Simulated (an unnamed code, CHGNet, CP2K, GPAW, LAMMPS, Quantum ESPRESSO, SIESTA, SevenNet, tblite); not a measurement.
## Quantum ESPRESSO on free surface of ionic liquid triethylsulfonium formate with water at 340 K (81 atoms): settings compared

How far do other settings of Quantum ESPRESSO move the forces in free surface of ionic liquid triethylsulfonium formate with water at 340 K (81 atoms)? One run of the same program serves as the yardstick.

Calculated with Quantum ESPRESSO 7.5; the method is named at each step.

## 1. The structure

The cell holds 81 atoms: 21 C, 3 S, 50 H and 7 O. Cell: a = 8.574 Å, b = 8.574 Å, c = 21.346 Å, α = 90.0°, β = 90.0°, γ = 90.0°. 3 triethylsulfonium, 3 formate, 1 H2O placed at random, at 1.02 g/cm³, as a film with 10 Å of vacuum; overlaps pushed apart, then 10 ps at 390 K with MMFF94 bonds, angles, torsions, charges and radii (Halgren, J. Comput. Chem. 17, 490 (1996)) in harmonic and 12-6 forms; SPC/E water (Berendsen, Grigera and Straatsma, J. Phys. Chem. 91, 6269 (1987)); charges of ions scaled by 0.8. Snapshot after 30 ps at 340 K and fixed volume. Vacuum lies along c.

The yardstick, on the same geometry:

```
method                                           : Kohn-Sham DFT, PBE, SSSP efficiency 1.3.0 pseudopotentials, plane waves (Quantum ESPRESSO 7.5); sssp-pbe-1.3.0-efficiency, cutoffs 60/480 Ry, Γ point
r.m.s. force component                           : 0.8313 eV/Å
longest force                                    : 3.272 eV/Å
gap (highest filled to lowest empty level) : 1.987 eV
time                                             : 2.8 min on 4 MPI ranks of Arm Neoverse V2, shared host
CPU time                                         : 11 min
```

## 2. PBE+D3(BJ), sssp-1.3.0-efficiency, 60/480 Ry

Method: Kohn-Sham DFT, PBE+D3(BJ), SSSP efficiency 1.3.0 pseudopotentials, plane waves.

pw.in reads:

```
&control
  calculation = 'scf'
  pseudo_dir = './pseudo'
  outdir = './tmp'
  disk_io = 'none'
  tprnfor = .true.
/
&system
  ibrav = 0
  nat = 81
  ntyp = 4
  ecutwfc = 60
  ecutrho = 480
  nosym = .true.
  occupations = 'smearing'
  smearing = 'fd'
  degauss = 0.003675
  vdw_corr = 'dft-d3'
  dftd3_version = 4
  dftd3_threebody = .false.
/
&electrons
  conv_thr = 4.0e-07
  electron_maxstep = 100
  mixing_beta = 0.4
  mixing_mode = 'local-TF'
  diagonalization = 'david'
/
ATOMIC_SPECIES
C 12.011 C.upf
S 32.060 S.upf
H 1.008 H.upf
O 15.999 O.upf
CELL_PARAMETERS angstrom
8.57364 0.00000 0.00000
0.00000 8.57364 0.00000
0.00000 0.00000 21.34624
ATOMIC_POSITIONS crystal
C 0.96828 0.29144 0.38304
C 0.09258 0.24219 0.33731
S 0.26555 0.16217 0.38231
C 0.24412 0.97024 0.34578
C 0.39400 0.89010 0.36342
C 0.40091 0.23210 0.32227
C 0.42710 0.40020 0.33471
H 0.86800 0.34331 0.35650
H 0.91879 0.18661 0.40348
H 0.02623 0.37808 0.41846
H 0.14288 0.33667 0.30930
H 0.03458 0.15120 0.30872
H 0.13388 0.91393 0.36482
H 0.25239 0.97988 0.29524
H 0.37236 0.76703 0.37296
H 0.48450 0.89007 0.32756
H 0.44925 0.91922 0.40811
H 0.35311 0.21886 0.27480
H 0.51550 0.17575 0.32029
H 0.31642 0.46959 0.34532
H 0.49714 0.41704 0.37502
H 0.50027 0.45967 0.29804
C 0.76575 0.70078 0.15033
C 0.60339 0.77530 0.15965
S 0.47155 0.60568 0.16900
C 0.44185 0.53330 0.08712
C 0.53601 0.38807 0.08515
C 0.29352 0.73164 0.16713
C 0.15378 0.64250 0.18804
H 0.80912 0.61340 0.18317
H 0.85753 0.79148 0.15727
H 0.77445 0.64688 0.10425
H 0.56530 0.82558 0.11458
H 0.59272 0.85761 0.20081
H 0.47519 0.61128 0.05182
H 0.31955 0.49834 0.08581
H 0.54368 0.34153 0.03976
H 0.49146 0.29312 0.11606
H 0.64880 0.40165 0.10560
H 0.28669 0.83746 0.19473
H 0.29220 0.76631 0.11783
H 0.17579 0.60271 0.23516
H 0.13841 0.54306 0.15569
H 0.05682 0.72395 0.19305
C 0.12788 0.72088 0.92109
C 0.24676 0.85345 0.93235
S 0.15929 0.04261 0.90917
C 0.32650 0.16883 0.92031
C 0.39976 0.19359 0.85771
C 0.06560 0.07533 0.98687
C 0.89657 0.00858 0.99044
H 0.17691 0.60174 0.92657
H 0.07475 0.72990 0.87101
H 0.02754 0.72982 0.95171
H 0.29791 0.85272 0.98072
H 0.34728 0.84194 0.89958
[... 21 atom lines left out ...]
H 0.64255 0.61026 0.88214
O 0.69148 0.17238 0.23080
H 0.73537 0.07819 0.25208
H 0.76924 0.21376 0.20010
K_POINTS gamma
```

The run is started by

```bash
$ OMP_NUM_THREADS=1 mpirun -np 4 pw.x -in pw.in > output.txt
```

Log:

```text
Program PWSCF
     gamma-point specific algorithms are used
     Parallelization info
     sticks:   dense  smooth     PW     G-vecs:    dense   smooth      PW
     Min        2506    1250    310               470186   166178   20758
     Max        2508    1252    312               470203   166192   20772
     Sum       10029    5005   1245              1880781   664739   83063
     bravais-lattice index     =            0
     lattice parameter (alat)  =      16.2018  a.u.
     unit-cell volume          =   10588.8422 (a.u.)^3
     number of atoms/cell      =           81
     number of atomic types    =            4
     number of electrons       =       194.00
     number of Kohn-Sham states=          116
     kinetic-energy cutoff     =      60.0000  Ry
     charge density cutoff     =     480.0000  Ry
     scf convergence threshold =      4.0E-07
     mixing beta               =       0.4000
     number of iterations used =            8  local-TF  mixing
     Exchange-correlation= SLA  PW   PBX  PBC
                           (   1   4   3   4   0   0   0)
     crystal axes: (cart. coord. in units of alat)
               a(1) = (   1.000000   0.000000   0.000000 )
               a(2) = (   0.000000   1.000000   0.000000 )
               a(3) = (   0.000000   0.000000   2.489752 )
     reciprocal axes: (cart. coord. in units 2 pi/alat)
               b(1) = (  1.000000  0.000000  0.000000 )
               b(2) = (  0.000000  1.000000  0.000000 )
               b(3) = (  0.000000  0.000000  0.401646 )
     PseudoPot. # 1 for C :
     Pseudo is Projector augmented-wave + core cor, Zval =  4.0
     PseudoPot. # 2 for S :
     Pseudo is Ultrasoft + core correction, Zval =  6.0
     PseudoPot. # 3 for H :
     Pseudo is Ultrasoft, Zval =  1.0
     PseudoPot. # 4 for O :
     Pseudo is Projector augmented-wave + core cor, Zval =  6.0
     atomic species   valence    mass     pseudopotential
     C                 4.00    12.01100     C ( 1.00)
     S                 6.00    32.06000     S ( 1.00)
     H                 1.00     1.00800     H ( 1.00)
     O                 6.00    15.99900     O ( 1.00)
     No symmetry found
   Cartesian axes
     --------------------------------------------
     DFT-D3 Dispersion Correction (no 3-body):
     --------------------------------------------
       Reference C6 values for interpolation:
         atom   Coordination number   C6
         H          0.912             6.05
         H          0.000            15.18
         C          0.000            98.23
         C          0.987            86.49
         C          1.998            58.72
         C          2.999            51.56
[...]
S          0.000           268.01
         S          0.995           261.99
         S          1.990           251.62
       Values used:
         atom   Coordination number  R0_AB[au]  C6      C8
         C          4.044            2.750     36.58   1058.04
         C          4.017            2.750     36.62   1059.16
         S          3.452            3.128    251.62  12327.25
         C          4.016            2.750     36.62   1059.22
         C          4.170            2.750     36.48   1054.96
         C          4.031            2.750     36.60   1058.54
[...]
O          1.991            2.345     20.82    420.24
         H          1.116            2.062      6.11     73.84
         H          1.031            2.062      6.16     74.41
         Molecular C6 ( Ry / a.u.^6 ) =    112701.27
     number of k points=     1  Fermi-Dirac smearing, width (Ry)=  0.0037
                       cart. coord. in units 2pi/alat
        k(    1) = (   0.0000000   0.0000000   0.0000000), wk =   2.0000000
     Dense  grid:   940391 G-vectors     FFT dimensions: ( 120, 120, 288)
     Smooth grid:   332370 G-vectors     FFT dimensions: (  80,  80, 200)
     Initial potential from superposition of free atoms
     starting charge     193.9985, renormalised to     194.0000
     negative rho (up, down):  1.540E-04 0.000E+00
     Starting wfcs are  174 randomized atomic wfcs
     Self-consistent Calculation
     iteration #  1     ecut=    60.00 Ry     beta= 0.40
     negative rho (up, down):  2.495E-07 0.000E+00
     total energy              =    -811.23835601 Ry
     estimated scf accuracy    <      10.37273011 Ry
     iteration #  2     ecut=    60.00 Ry     beta= 0.40
     total energy              =    -809.66017388 Ry
     estimated scf accuracy    <       4.24515782 Ry
     iteration #  3     ecut=    60.00 Ry     beta= 0.40
     total energy              =    -810.25764451 Ry
     estimated scf accuracy    <       0.46583887 Ry
     iteration #  4     ecut=    60.00 Ry     beta= 0.40
     total energy              =    -810.22141196 Ry
     estimated scf accuracy    <       0.21671688 Ry
     iteration #  5     ecut=    60.00 Ry     beta= 0.40
     total energy              =    -810.22548458 Ry
     estimated scf accuracy    <       0.09734844 Ry
     iteration #  6     ecut=    60.00 Ry     beta= 0.40
     negative rho (up, down):  5.965E-04 0.000E+00
     total energy              =    -810.21414753 Ry
     estimated scf accuracy    <       0.07105514 Ry
[...]
negative rho (up, down):  6.345E-03 0.000E+00
[...]
negative rho (up, down):  1.672E-02 0.000E+00
[...]
negative rho (up, down):  1.246E-03 0.000E+00
[...]
c_bands:  2 eigenvalues not converged
[...]
total energy              =    -810.20210312 Ry
[...]
iteration # 25     ecut=    60.00 Ry     beta= 0.40
[...]
total energy              =    -810.20210279 Ry
     estimated scf accuracy    <       0.00000202 Ry
     iteration # 26     ecut=    60.00 Ry     beta= 0.40
     negative rho (up, down):  5.109E-04 0.000E+00
     total energy              =    -810.20210275 Ry
     estimated scf accuracy    <       0.00000067 Ry
     iteration # 27     ecut=    60.00 Ry     beta= 0.40
     negative rho (up, down):  4.775E-04 0.000E+00
     End of self-consistent calculation
          k = 0.0000 0.0000 0.0000 ( 41532 PWs)   bands (ev):
   -22.1518 -21.8096 -21.7807 -20.1008 -19.9998 -19.8449 -19.7324 -19.6562
   -19.2761 -19.1375 -17.2838 -17.1470 -17.0417 -16.6450 -16.5846 -16.3988
   -15.4836 -15.2743 -14.7683 -13.3287 -13.2469 -12.9533 -12.9003 -12.6985
   -12.6560 -12.4173 -12.1370 -12.0591 -10.5282 -10.1175  -9.9071  -9.8191
    -9.7325  -9.6326  -9.5942  -9.4006  -9.3273  -9.1599  -9.1259  -9.1019
    -8.9536  -8.8796  -8.7256  -8.6466  -8.2873  -8.2223  -7.9217  -7.9175
[...]
-2.5284  -2.4687  -2.2870  -2.1767  -2.0373  -1.8768  -1.8282  -1.8034
    -1.7182   0.2689   0.4589   0.5390   0.9673   1.0106   1.3506   1.4649
     1.5536   2.0566   2.5765   2.6592   2.7810   2.8685   2.8819   3.0056
     3.0160   3.0871   3.1526   3.2463
     the Fermi energy is    -0.7184 ev
!    total energy              =    -810.20210261 Ry
     estimated scf accuracy    <       0.00000034 Ry
     smearing contrib. (-TS)   =      -0.00000000 Ry
     internal energy E=F+TS    =    -810.20210261 Ry
     The total energy is F=E-TS. E is the sum of the following terms:
     one-electron contribution =   -2736.59740576 Ry
     hartree contribution      =    1416.42769774 Ry
     xc contribution           =    -210.02285205 Ry
     ewald contribution        =     916.29378089 Ry
     DFT-D3 Dispersion         =      -0.24144067 Ry
     one-center paw contrib.   =    -196.06188276 Ry
     convergence has been achieved in  27 iterations
     negative rho (up, down):  4.775E-04 0.000E+00
     Forces acting on atoms (cartesian axes, Ry/au):
     atom    1 type  1   force =     0.01662543    0.06937452    0.01868151
     atom    2 type  1   force =    -0.03198065    0.00604947    0.02228492
     atom    3 type  2   force =    -0.04315255   -0.01385018   -0.12042072
     atom    4 type  1   force =     0.01173756   -0.02929583    0.06383927
     atom    5 type  1   force =     0.02293951   -0.07530801    0.02684631
     atom    6 type  1   force =     0.03388266    0.02100427   -0.02012347
[...]
atom   79 type  4   force =    -0.03115969    0.02947626   -0.00887090
     atom   80 type  3   force =     0.00151473    0.02939015   -0.02204907
     atom   81 type  3   force =    -0.00636506   -0.02163986    0.02470675
     Total force =     0.503746     Total SCF correction =     0.001140
     Message from routine punch:
     Nothing written, as per user request (disk_io='none')
```

It took 2.7 min on 4 MPI ranks of Arm Neoverse V2, shared host; peak memory 3.8 GiB.

Banners, paths, timers and routine set-up lines are dropped from the logs unmarked, and long logs keep their key lines alone; longer cuts are marked.

Against the reference:

```yaml
r_m_s_force_component: 0.8309 eV/Å
r_m_s_difference_of_force_components: 7.473 meV/Å
longest_difference_of_force_vectors: 37.61 meV/Å
force_difference_over_r_m_s_force: 0.8989 %
slope_of_forces_against_the_reference_s: 0.9994
correlation_of_force_components: 1
spacing_of_highest_filled_and_lowest_empty_level: 1.987 eV
gap_difference: 0 eV
```

Length of the force difference by element (eV/Å):

```
element  atoms    mean   most
      C     21   0.016  0.029
      H     50  0.0078  0.014
      O      7   0.011  0.019
      S      3   0.028  0.038
```

Levels nearest the highest filled one (eV from it): -3.01, -2.00, -1.18, -0.81, -0.75, -0.57, -0.46, -0.32, -0.16, -0.11, -0.09, 0.00, 1.99, 2.18, 2.26, 2.69, 2.73, 3.07, 3.18, 3.27, 3.77, 4.29, 4.38, 4.50.

Local excerpt of 9 atoms (numbers count through the whole input) about C2, picked at random; x, y, z are measured from there.

```
atom      x      y      z  distance (Å)  bonds     Fx     Fy  Fz (eV/Å)
  C2   0.00   0.00   0.00          0.00      4  -0.82   0.16       0.57
 H11   0.43   0.81  -0.60          1.10      1  -0.31  -0.06       0.01
 H12  -0.50  -0.78  -0.61          1.11      1   0.93  -0.04      -0.13
  C1  -1.07   0.42   0.98          1.51      4   0.43   1.78       0.48
  S3   1.48  -0.69   0.96          1.90      3  -1.11  -0.36      -3.10
  H9  -1.49  -0.48   1.41          2.11      1  -0.01  -0.18       0.72
  H8  -1.93   0.87   0.41          2.15      1   0.70   0.13       0.36
 H10  -0.57   1.17   1.73          2.16      1  -1.43  -1.13      -0.93
 H18   2.23  -0.20  -1.33          2.61      1  -0.48  -0.49       0.23
```

Forces lie 0.90 % from the reference's, at 0.98 times its CPU time.

## 3. PBE, gbrv-1.5, 40/200 Ry

Method: Kohn-Sham DFT, PBE, GBRV 1.5 ultrasoft pseudopotentials, plane waves.

The pseudopotential files are exchanged too: ./pseudo now holds the set gbrv-pbe-1.5.

Edit pw.in of step 2 so:

```diff
@@ -11,4 +11,4 @@
   ntyp = 4
-  ecutwfc = 60
-  ecutrho = 480
+  ecutwfc = 40
+  ecutrho = 200
   nosym = .true.
@@ -17,5 +17,2 @@
   degauss = 0.003675
-  vdw_corr = 'dft-d3'
-  dftd3_version = 4
-  dftd3_threebody = .false.
 /
```

The run is started by

```bash
$ OMP_NUM_THREADS=1 mpirun -np 2 pw.x -in pw.in > output.txt
```

Log:

```text
[banner, memory and clock lines left out]
Program PWSCF
     gamma-point specific algorithms are used
     bravais-lattice index     =            0
     lattice parameter (alat)  =      16.2018  a.u.
     unit-cell volume          =   10588.8422 (a.u.)^3
     number of atoms/cell      =           81
     number of atomic types    =            4
     number of electrons       =       194.00
     number of Kohn-Sham states=          116
     kinetic-energy cutoff     =      40.0000  Ry
[... lines left out ...]
     scf convergence threshold =      4.0E-07
[... lines left out ...]
     number of k points=     1  Fermi-Dirac smearing, width (Ry)=  0.0037
[... lines left out ...]
     total energy              =    -599.52141222 Ry
[... lines left out ...]
     total energy              =    -597.79800575 Ry
[... lines left out ...]
     total energy              =    -598.36327496 Ry
[... lines left out ...]
     c_bands:  1 eigenvalues not converged
[... lines left out ...]
     total energy              =    -598.30769248 Ry
[... lines left out ...]
     total energy              =    -598.30769184 Ry
     estimated scf accuracy    <       0.00000144 Ry
     iteration # 26     ecut=    40.00 Ry     beta= 0.40
     negative rho (up, down):  1.264E-03 0.000E+00
     End of self-consistent calculation
          k = 0.0000 0.0000 0.0000 ( 22659 PWs)   bands (ev):
   -22.1036 -21.7581 -21.7311 -20.0514 -20.0070 -19.8539 -19.6836 -19.6016
   -19.2441 -19.1466 -17.2848 -17.1483 -17.0426 -16.6475 -16.5878 -16.4016
   -15.4880 -15.2787 -14.7743 -13.3328 -13.2508 -12.9570 -12.9051 -12.7024
[...]
-1.7228   0.2546   0.4443   0.5245   0.9509   0.9951   1.3117   1.4491
     1.5357   2.0336   2.5528   2.6373   2.7640   2.8547   2.8667   2.9803
     3.0033   3.0729   3.1379   3.2259
     the Fermi energy is    -0.7272 ev
!    total energy              =    -598.30769188 Ry
     estimated scf accuracy    <       0.00000024 Ry
     smearing contrib. (-TS)   =      -0.00000000 Ry
     internal energy E=F+TS    =    -598.30769188 Ry
     The total energy is F=E-TS. E is the sum of the following terms:
     one-electron contribution =   -2743.55520390 Ry
     hartree contribution      =    1416.92916871 Ry
     xc contribution           =    -187.97543795 Ry
     ewald contribution        =     916.29378127 Ry
     convergence has been achieved in  26 iterations
     negative rho (up, down):  1.264E-03 0.000E+00
     Forces acting on atoms (cartesian axes, Ry/au):
     atom    1 type  1   force =     0.02086290    0.07143286    0.01772361
     atom    2 type  1   force =    -0.03178301    0.00552025    0.02914383
     atom    3 type  2   force =    -0.04314270   -0.01392226   -0.11995847
[...]
atom   80 type  3   force =     0.00678807    0.01843150   -0.01600478
     atom   81 type  3   force =     0.00293896   -0.01716231    0.01596332
     Total force =     0.515865     Total SCF correction =     0.000946
     Message from routine punch:
     Nothing written, as per user request (disk_io='none')
```

Run time: 2.3 min. Hardware: 2 MPI ranks; peak memory 1.2 GiB; 4.5 min of CPU time.

Numbers from this run, and their distance from the reference:

```yaml
r_m_s_force_component: 0.8508 eV/Å
r_m_s_difference_of_force_components: 87.81 meV/Å
longest_difference_of_force_vectors: 418.9 meV/Å
force_difference_over_r_m_s_force: 10.56 %
slope_of_forces_against_the_reference_s: 1.018
correlation_of_force_components: 0.9948
spacing_of_highest_filled_and_lowest_empty_level: 1.977 eV
gap_difference: -0.0097 eV
```

Against the first run (0.90 %), the force difference from the reference is 11 %, at 0.41 times the CPU time (on 2 against 4 cores).

## 4. All runs compared

Differences are against the plane-wave reference, forces as r.m.s. over components; share is that over the reference's r.m.s. force, slope the least-squares factor from reference forces to these. Total energies of different programs have different zeros and aren't compared.

```
                                            run  Δ force, r.m.s. (meV/Å)  share (%)  slope  Δ gap (eV)  cores  CPU time  memory (GiB)
                                      reference                        -          -      -           -      4    11 min           3.8
QE PBE+D3(BJ), sssp-1.3.0-efficiency, 60/480 Ry                     7.47      0.899  0.999           0      4    11 min           3.8
                    QE PBE, gbrv-1.5, 40/200 Ry                     87.8       10.6  1.018     -0.0097      2   4.5 min           1.2
```

CPU time is summed over cores on a shared host, where runs went side by side, so it is rough. Symmetry, cutoffs, thresholds, outputs and thread counts weren't matched or tuned between programs; memory under MPI is the largest rank's times the ranks.

## 5. Outcome

```yaml
nearest_in_forces: QE PBE+D3(BJ), sssp-1.3.0-efficiency, 60/480 Ry, 0.90 %
its_cpu_time: 11 min
```

What this shows: PBE on plane waves or a grid with other potentials, cutoffs or grids differs from the reference by 11 % (QE PBE, gbrv-1.5, 40/200 Ry) of the r.m.s. force; potentials, valence shells or grid differ, and the table alone doesn't part them. In the reference's own program, potentials and cutoffs, a change of model alone moves forces by 0.90 % (QE PBE+D3(BJ), sssp-1.3.0-efficiency, 60/480 Ry). One electronic-structure run takes under half the reference's CPU time: QE PBE, gbrv-1.5, 40/200 Ry, at 11 % in 4.5 min against 11 min. PBE gaps agree with the reference's 1.99 eV within 0.010 eV. With short bonds to hydrogen, sets of potentials differ among themselves by several per cent in forces even at converged cutoffs, so the reference isn't exact here either. GBRV, made for solids, lies farthest in such cells, whatever the cutoff. The network of contacts between molecules at the start is that of the classical potential that made the cell, and needn't be the one that DFT or experiment would give. The reference's PBE has no dispersion term, which matters for the binding between molecules or layers. The electronic-structure runs sample only Γ, in a cell whose shortest periodic width is 9 Å.

[Also dropped from logs without a mark: logging warnings of Python, and SIESTA's first energy breakdown and zero terms.]

[Logs are printed without paths, hosts, clocks, repeated set-up lines and the standing remarks that a program may print on its own settings, such as how far it seeks lower states.]

[Hosts, paths, dates, database ids (printed as entryN), source tags and the programs' standing remarks are cut or masked in the printed files.]

[The MMFF94 radii named for the starting cell were scaled by 0.96; in molecules described by MMFF94, hydrogen bound to N, O or S took a small fixed 12-6 site in their place.]
